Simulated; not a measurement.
# Charge state −1 of Te_O in Li2O (Fm-3m), part 2 of 3

Aim: the structure, spin and electronic states of Te_O in Li2O (Fm-3m) with charge −1. The model is a cell of 81 host atoms with 1 O taken out and 1 Te put in.

Plane-wave PAW DFT, PBEsol and r2SCAN; relaxation and single points of a defect supercell at fixed charge in a uniform background.

So far: Set-up; Relaxation, PBEsol.

## Step 3: Levels and charges at this geometry

Level of this step: plane-wave PAW DFT, PBEsol; single point of a charged defect supercell on the structure relaxed with PBEsol; PAW set soft_1.

Defect states can disperse in a cell of this size, so the energy is taken again at a 2×2×2 shifted mesh, on the relaxed structure. This run also reports how far each state near the gap is spread, and the spin density at the nuclei.

The sampling is now a 2×2×2 shifted mesh.

The input, qm1_M1.point/input.yaml:

```yaml
crystal:
  checkpoint: "../qm1_M1.relax.run"
  host: checkpoint
total_charge: -1
basis:
  ecutwfc: 420
  xc_grid: 2
hamiltonian:
  xc: pbesol
  pseudopotentials: { kind: paw, paw: { folder: soft_1 }, xc_functional: pbe }
kpoints:
  mp_grid: { grid: [2, 2, 2], shift: [0.5, 0.5, 0.5] }
magnetization:
  spin_polarized: true
  initial_magnetization: 1
  spin_locking: { lock_magnetization: hard }
scf:
  occupations: { method: fermi_dirac, width: 0.01 }
  max_iter: 80
output:
  forces: true
  eigenvalues: true
  charged_corrections:
    epsilon: 2.94
    static_epsilon: 7.44
    defect_position: [0.666667, 0.333333, 0.666667]
  eigenstates: { localisation: true }
  populations: true
  efg: {}
  band_densities: [{ bands: [v1, v1] }, { bands: [c1, c1] }]
  write_density: true
  write_potential: true
  volumetric_format: npy
checkpoint:
  read: "../qm1_M1.relax.run"
  write: "../qm1_M1.point.run"
  compress: false
  write_wavefunctions: false
  write_every: 100000
```

Started as:

```bash
> dft run input.yaml --threads 4 --pin off --max-ram 7536MiB --backend cpu --events-out ev --progress --plain --runs-dir out
```

Numbers of over 12 decimals in the logs are rounded to 6 here.

Log:

```text
[...]
crystal.checkpoint: the structure is that of <dir>, a `relax` run, at its step 11: its result, under pbesol at a charge of -1 e; 81 atoms read, 0 with a starting moment; crystal.structure_sha256 for this input is
Te: output.efg is read without spin–orbit coupling, which moves field gradients at and beside such atoms by some per cent and up to a factor of two; PAW files take it under magnetization.noncollinear and magnetization.spin_orbit
[...]
Crystal: 81 atoms, lattice volume = 647.690 Å³
Basis set: ecut = 420 eV, 12627 PW (Γ), exchange–correlation on 144×144×144 points (8 copies of the dense FFT grid, shifted against one another)
Bands: 249, of which v1, the nominal top of the filled ones, is band 168 counted from 1 (167 counted from 0)
Symmetry: 1 space group operations
[...]
k-points: 4 of 8 (time reversal used)
[...]
Stability of the state it starts from, as read at its close in the collinear treatment: not read negative (Ritz values of 1 − χ₀K, real part plus size of imaginary part, from 1.1 to 1.2, by its mixing steps under no symmetry); [...]
Starting moments: Σ|m| = 1 μB on 81 of 81 sites; this step starts from the density that it was given
[...]
iter 1 solved again at ethr=4.36e-5 eV; its pass at ethr=3.10e-3 eV (dr2=1.46e-1 eV) is discarded
[...]
SCF iter  10: F=-32514.137190 eV  HF=-32514.137190 eV  |F-HF|=3.89e-10  |Δ(HF+E_count)|=   2.63e-9  Δρ=2.85e-7 (↑2.85e-7 ↓1.87e-7)  dr2=1.11e-9  dr2_m=2.00e-10  M=1.000 μB ∫|m|=1.137 μB  ethr=6.04e-12  ⟨swp⟩=6.1  Hψ=7609  notcnv=0
SCF 1 converged in 10 iterations: F = -32514.137190 eV  dr2 = 1.11e-9
[...]
SCF converged after 10 iterations
[...]
Magnetization: 1.0000 μB (168.0000 up, 167.0000 down)
Absolute magnetization: 1.1397 μB (∫|ρ↑−ρ↓|, with the PAW one-centre terms)
[...]
Per-site moments (μB) at R_I (Å): [(0.00701188, 0.789938), (0.0021345, 0.805376), (-0.00195439, 0.806863), [... 78 left out ...]
Free energy (F): -32514.137190 eV
[...]
Internal energy: -32514.137190 eV  (E = F + TS)
E sigma→0 (E₀):  -32514.137190 eV
Fermi energy:    8.468605 (↑ 8.604984, ↓ 6.597868) eV
[...]
--- Forces (eV/Å), atoms counted from 1 ---
  atom   1  Li     0.12314848    -0.05197687    -0.09158770
  atom   2  Li    -0.03104794     0.00171294    -0.00033329
  [... 28 atoms left out ...]
  atom  31  Li     0.00234655     0.00260627     0.01755721
  [... 2 atoms left out ...]
  atom  34  Li    -0.08054969    -0.08073234     0.10490105
  [... 5 atoms left out ...]
  atom  40  Li     0.03847208    -0.00653147     0.01502982
  [... 3 atoms left out ...]
  atom  44  Li    -0.01482594    -0.01934535     0.00754270
  [... 13 atoms left out ...]
  atom  58  Li    -0.00602762     0.03754654     0.01538120
  [... 3 atoms left out ...]
  atom  62  Li    -0.02002749    -0.01465752     0.00785390
  [... 5 atoms left out ...]
  atom  68  Li    -0.04020505    -0.03981546    -0.01308603
  atom  69  O     -0.02622389    -0.02726221    -0.03156058
  [... 1 atom left out ...]
  atom  71  Li    -0.01031821    -0.01024034    -0.01726666
  atom  72  Te     0.00021137     0.00023292    -0.00490058
  [... 9 atoms left out ...]
  max |Σ_I F_I| component: 7.62e-6 eV/Å
--- PAW observables at the nuclei: V_zz in 10²¹ V/m², potentials from the cell's mean, atoms counted from 1 ---
  [... 60 lines on atoms farther from the defect left out ...]
  atom  31  Li V_zz =    +0.192600   η = 0.0551   by run symmetry: allowed
            electrostatic potential = -167.551376 V   contact ρ = 93.313268 e/Å³   contact ρ_s (e/Å³): all electrons +0.010593, valence +0.010622
  [... 4 lines on atoms farther from the defect left out ...]
  atom  34  Li V_zz =    +0.065757   η = 0.1569   by run symmetry: allowed
[...]
atom  40  Li V_zz =    +0.192173   η = 0.1044   by run symmetry: allowed
[...]
atom  44  Li V_zz =    +0.190088   η = 0.0415   by run symmetry: allowed
[...]
atom  58  Li V_zz =    +0.192118   η = 0.1032   by run symmetry: allowed
[...]
atom  62  Li V_zz =    +0.190164   η = 0.0420   by run symmetry: allowed
[...]
atom  68  Li V_zz =    +0.187830   η = 0.0879   by run symmetry: allowed
[...]
atom  69  O  V_zz =    -2.241083   η = 0.0824   by run symmetry: allowed
[...]
atom  71  Li V_zz =    +0.191099   η = 0.0525   by run symmetry: allowed
[...]
atom  72  Te V_zz =    +0.622097   η = 0.9018   by run symmetry: allowed
[...]
--- Charged-cell corrections in eV (Makov–Payne, q = -1.000 e, ε = 2.940 of the electrons, 7.440 with the ions) ---
[...]
E_corr1          = +0.817507  (monopole, q²α_M/2εL)
  F Makov-Payne    = n/a  (the rows are of the electrons' constant alone; dft place-levels tells what screens the charge)
[...]
--- Band table (eV; the first three rows and the last of 8) ---
[...]
[... further k-points left out ...]
--- Löwdin populations: 81 sites ---
  site symbol       q [e]    m [muB]
     0     Li      2.2977     0.0175
     1     Li      2.2825     0.0028
  [... 28 atoms left out ...]
    30     Li      2.3120     0.0072
  [... 2 atoms left out ...]
    33     Li      2.3402     0.0430
  [... 5 atoms left out ...]
    39     Li      2.3093     0.0043
  [... 3 atoms left out ...]
    43     Li      2.3096     0.0059
  [... 13 atoms left out ...]
    57     Li      2.3093     0.0043
  [... 3 atoms left out ...]
    61     Li      2.3095     0.0059
  [... 5 atoms left out ...]
    67     Li      2.3139     0.0076
    68      O      7.2773    -0.0021
  [... 1 atom left out ...]
    70     Li      2.3122     0.0086
    71     Te     17.0656     0.0004
  [... 9 atoms left out ...]
  spilling = 0.014897 (of n_electrons = 335.000000)
--- Band densities, each state counted as filled ---
  window                                       electrons  max residual (eV)  cut levels
  bands: [v1, v1]                    1.000000 + 1.000000             3.3e-4           0
  bands: [c1, c1]                    1.000000 + 1.000000             4.8e-4           0
```

The job ended after 2.9 min (4 threads of Arm Neoverse V1, shared host; peak memory 3.5 GiB).

The column dr2 measures how far the density is from self-consistency, as an energy; F and HF (Harris–Foulkes) agree once it is small.

Under PBEsol at a 2×2×2 shifted mesh the largest force component on this structure is 0.28 eV/Å, so it isn't at rest in these settings.

States next to the filling edge at the first k-point, on the run's own zero (eigenstates.tsv). The participation number counts the atoms that a state is spread over, of 81; bands count from 0.

```csv
spin,band,energy (eV),occupation,participation,largest share on,share
down,161,3.138,1.00,22.8,O66,0.08
down,162,3.205,1.00,26.0,O36,0.06
down,163,3.205,1.00,27.0,O81,0.06
down,164,4.552,1.00,6.5,Te72,0.35
down,165,4.672,1.00,6.7,Te72,0.34
down,166,4.679,1.00,6.8,Te72,0.34
down,167,8.884,0.00,70.8,Li68,0.03
down,168,8.910,0.00,68.7,Li32,0.03
down,169,8.934,0.00,74.6,Li40,0.02
down,170,9.187,0.00,72.4,Li71,0.03
down,171,9.491,0.00,66.3,Li34,0.04
up,162,3.204,1.00,27.1,O18,0.06
up,163,3.205,1.00,26.0,O36,0.06
up,164,4.543,1.00,6.6,Te72,0.35
up,165,4.663,1.00,6.8,Te72,0.34
up,166,4.673,1.00,6.8,Te72,0.34
up,167,8.425,1.00,31.8,Li34,0.10
up,168,8.785,0.00,66.1,Li68,0.03
up,169,8.820,0.00,74.3,Li44,0.02
up,170,9.032,0.00,69.6,Li31,0.04
up,171,9.264,0.00,67.6,Li34,0.04
up,172,9.431,0.00,71.2,Li44,0.03
```

Under PBEsol at the first k-point of a 2×2×2 shifted mesh, the highest filled state is spin up, spread over 32 of 81 atoms, and the lowest empty one, 0.36 eV above it, is spin up, spread over 66 of 81 atoms.

Valence electrons by atom (Löwdin), nearest atoms first, with the excess over far atoms of the same element, which can also hold differences between inequivalent host sites (the log counts sites from 0):

```csv
atom,distance from the centre (Å),electrons,excess
Te72,0.03,17.066,-
Li68,2.32,2.314,0.026
Li58,2.34,2.309,0.022
Li31,2.34,2.312,0.024
Li40,2.34,2.309,0.022
Li62,2.36,2.310,0.022
Li44,2.36,2.310,0.022
Li71,2.36,2.312,0.024
```

The atoms' spheres hold 0.14 of the 1 μB, none over 0.02 μB.

Isotropic hyperfine couplings from the contact spin densities (Fermi contact term with core polarisation, no dipolar part), the largest:

```csv
atom,isotope,distance from the centre (Å),contact spin density (e/Å³),A (MHz)
Te72,125Te,0.03,0.259,-54.7
O39,17O,3.34,0.353,-31.7
O57,17O,3.34,0.353,-31.7
O66,17O,3.34,0.352,-31.6
O60,17O,5.58,0.321,-28.8
O42,17O,5.58,0.321,-28.8
O33,17O,5.58,0.320,-28.7
Li34,7Li,2.40,0.111,28.5
O27,17O,5.60,0.249,-22.3
O69,17O,3.32,0.152,-13.7
```

Spin density in the ac plane at fractional y = 0.333, through the centre, with atoms of O and Te within 0.45 Å of it.

Ten even steps from '_' (-0.64 × 1e-2 e/Å³) to '@' (1.38 × 1e-2 e/Å³), each cell a mean:
```
::::::--======::__--++------------++++__..--====--::::
::--------======--::------------------::::--======----
----------========--------------------------========--
------------======--------------------------========--
------------------------------------------------------
--------------::------------------------------------::
::------------::::::------------------------------::::
..::----------::..::--------------------------------::
....::--------::::..::--------------------------------
::::::----------::::::------------------::------------
----------====------------------------::::------------
----------======--------------------------------------
------------------------------------------------------
--------------::::------------------------------------
::----------::..__..::----------::::--------------::::
::::------------==++==----------::::::::----------::::
..::::----------++##++--------------::::::----------::
::::::--------------::::--------------::::------------
------------------==--====----------------------------
----------------==++**##**++==------------------------
------------------++##@@@@##++------------------------
----------------::--++%%@@%%**--::------------------::
::----------::--==::::++####++--::==--::----------::::
..::--------::__..**----==++++--::**==__::--------::..
```
Columns run along a (9.7 Å), rows up along c (9.7 Å). Atoms in or near the plane, at fractional coordinates: O at (0.00, 0.00), O at (0.01, 0.32), O at (0.01, 0.67), O at (0.32, 0.01), O at (0.33, 0.34), O at (0.32, 0.67), O at (0.67, 0.01), O at (0.67, 0.32), Te at (0.67, 0.67).

Valence density in the ac plane at fractional y = 0.333, through the centre, with atoms of O and Te within 0.45 Å of it. It is the smooth field of the valence electrons, not physical close to the nuclei.

Ten steps, logarithmic in the rise over the least value, from '_' (0 e/Å³) to '@' (15 e/Å³), each cell a mean:
```
####==::____..==**##**--..______::++####++::____..--**
++++==::______..--====--..________::======::______..--
..::::..__________..::..____________..::::..__________
____________________________........__________________
____________......________..::::::::::..________......
--......__..::----::..____..::--++++==::..______::--==
**==::____..--****++--..__..::==##%%%%++--..____::++**
%%##==..__..--**%%%%++::____::--##@@@@%%==::..__::==##
####++::____::==####**--..__..::++%%@@%%++--..__..--++
==++==::..____::==++++--..____..::==****++--..____..::
..::::..____..__..::::::..______..::------::..________
____________________________________..........________
____________......______________..________________..__
::..______..::====--..______..::----::..________..----
++==..____..--**##**==..____..--++**++--..______::==**
%%**==..____::++%%%%**--..____::++##%%**--______::++##
%%##++::____..--**##**==..____..==##%%##==..____..--**
++**==::..____..--====--..______::==++++==::______..--
::----::____..____..::::..____..__..::--::..________..
____..__________________________________..____________
____________......____________........__________......
::..__..__..--====::..______..::--==--::....__..::----
**==..____..==**##**--..____..::++##**++::____..--++##
%%**--..__..--**%%%%++::______::++##%%##==..____::++%%
```
Columns run along a (9.7 Å), rows up along c (9.7 Å). Atoms in or near the plane, at fractional coordinates: O at (0.00, 0.00), O at (0.01, 0.32), O at (0.01, 0.67), O at (0.32, 0.01), O at (0.33, 0.34), O at (0.32, 0.67), O at (0.67, 0.01), O at (0.67, 0.32), Te at (0.67, 0.67).

Electrostatic potential energy in the ac plane at fractional y = 0.333, through the centre, with atoms of O and Te within 0.45 Å of it. With pseudopotentials it is smooth inside the atoms' cores, unlike the true potential.

Ten even steps from '_' (-33 eV) to '@' (8 eV), each cell a mean:
```
__..**@@@@@@@@##::__::@@@@@@%%@@@@==..__++@@@@@@@@%%::
**++%%@@@@%%%%@@%%**##@@@@@@%%%%@@@@%%**%%@@@@%%%%@@@@
@@@@@@@@@@%%##%%@@@@@@@@@@@@@@@@@@@@@@@@@@@@@@%%##%%@@
@@@@@@@@@@@@%%%%@@@@@@@@@@@@@@@@@@@@@@@@@@@@@@%%%%%%@@
@@%%####%%@@@@@@@@@@%%%%@@@@@@%%####%%@@@@%%%%@@@@@@@@
@@@@%%##%%@@@@%%%%@@@@@@@@@@%%==::::==##@@@@@@@@@@@@%%
::##@@%%%%@@%%--..==@@@@@@@@%%::--##++--##@@@@@@@@**..
__..##@@@@@@%%::____==@@@@@@%%==--@@@@**--%%@@@@@@**__
____++@@@@@@@@##..__..%%@@@@@@##--++%%##::**@@@@@@@@==
**++##@@@@%%%%@@%%++++@@@@@@@@@@##==::::::**@@@@@@@@@@
@@@@@@@@@@####%%@@@@@@@@@@@@%%%%@@%%**++**%%@@@@%%%%@@
@@@@@@@@@@@@%%%%@@@@@@@@@@@@%%%%@@@@@@@@%%@@@@@@@@%%%%
@@%%%%%%@@@@@@@@@@@@%%%%%%%%@@@@@@@@@@@@@@@@@@@@@@@@@@
@@@@%%##%%@@@@%%##@@@@%%##%%@@@@@@@@@@@@@@%%@@@@@@@@@@
==%%@@%%%%@@@@--..--##@@%%%%@@@@++--++%%@@%%%%@@@@**--
__::%%@@@@@@@@==____::@@@@@@@@@@--____--@@@@%%@@@@**__
____++@@@@@@@@%%--__..##@@@@@@@@##..__..##@@@@@@@@%%--
++--**@@@@%%%%@@@@##**@@@@@@%%%%@@##==--##@@@@%%%%@@%%
@@@@@@@@@@%%##%%@@@@@@@@@@@@####%%@@@@@@@@@@@@%%##%%@@
@@@@@@@@@@@@%%%%@@@@@@%%@@@@%%%%%%@@@@@@@@@@@@@@%%%%@@
@@%%##%%@@@@@@@@@@@@%%####%%@@@@@@@@@@@@####@@@@@@@@@@
@@@@%%##%%@@@@##%%@@@@%%##%%@@@@%%##%%@@%%##%%@@@@%%%%
--%%@@%%%%@@##::..--%%@@%%%%@@@@==....**@@%%%%@@@@==..
__::%%@@@@@@%%::____==@@@@@@@@@@**____..##@@@@@@@@==__
```
Columns run along a (9.7 Å; values clipped at the 3rd and 97th percentile), rows up along c (9.7 Å). Atoms in or near the plane, at fractional coordinates: O at (0.00, 0.00), O at (0.01, 0.32), O at (0.01, 0.67), O at (0.32, 0.01), O at (0.33, 0.34), O at (0.32, 0.67), O at (0.67, 0.01), O at (0.67, 0.32), Te at (0.67, 0.67).

(Continued in part 3 of 3.)

[Logs are printed without paths, hosts, clocks, repeated set-up lines and the standing remarks that a program may print on its own settings, such as how far it seeks lower states.]

[Hosts, paths, dates, database ids (printed as entryN), source tags and the programs' standing remarks are cut or masked in the printed files.]

[A defect's name tells the site on which it was built; relaxed atoms can leave that site.]

[For some hosts the program warned that the k-mesh of the response run may be too coarse for force constants and the static dielectric constant; such warnings are not shown here.]
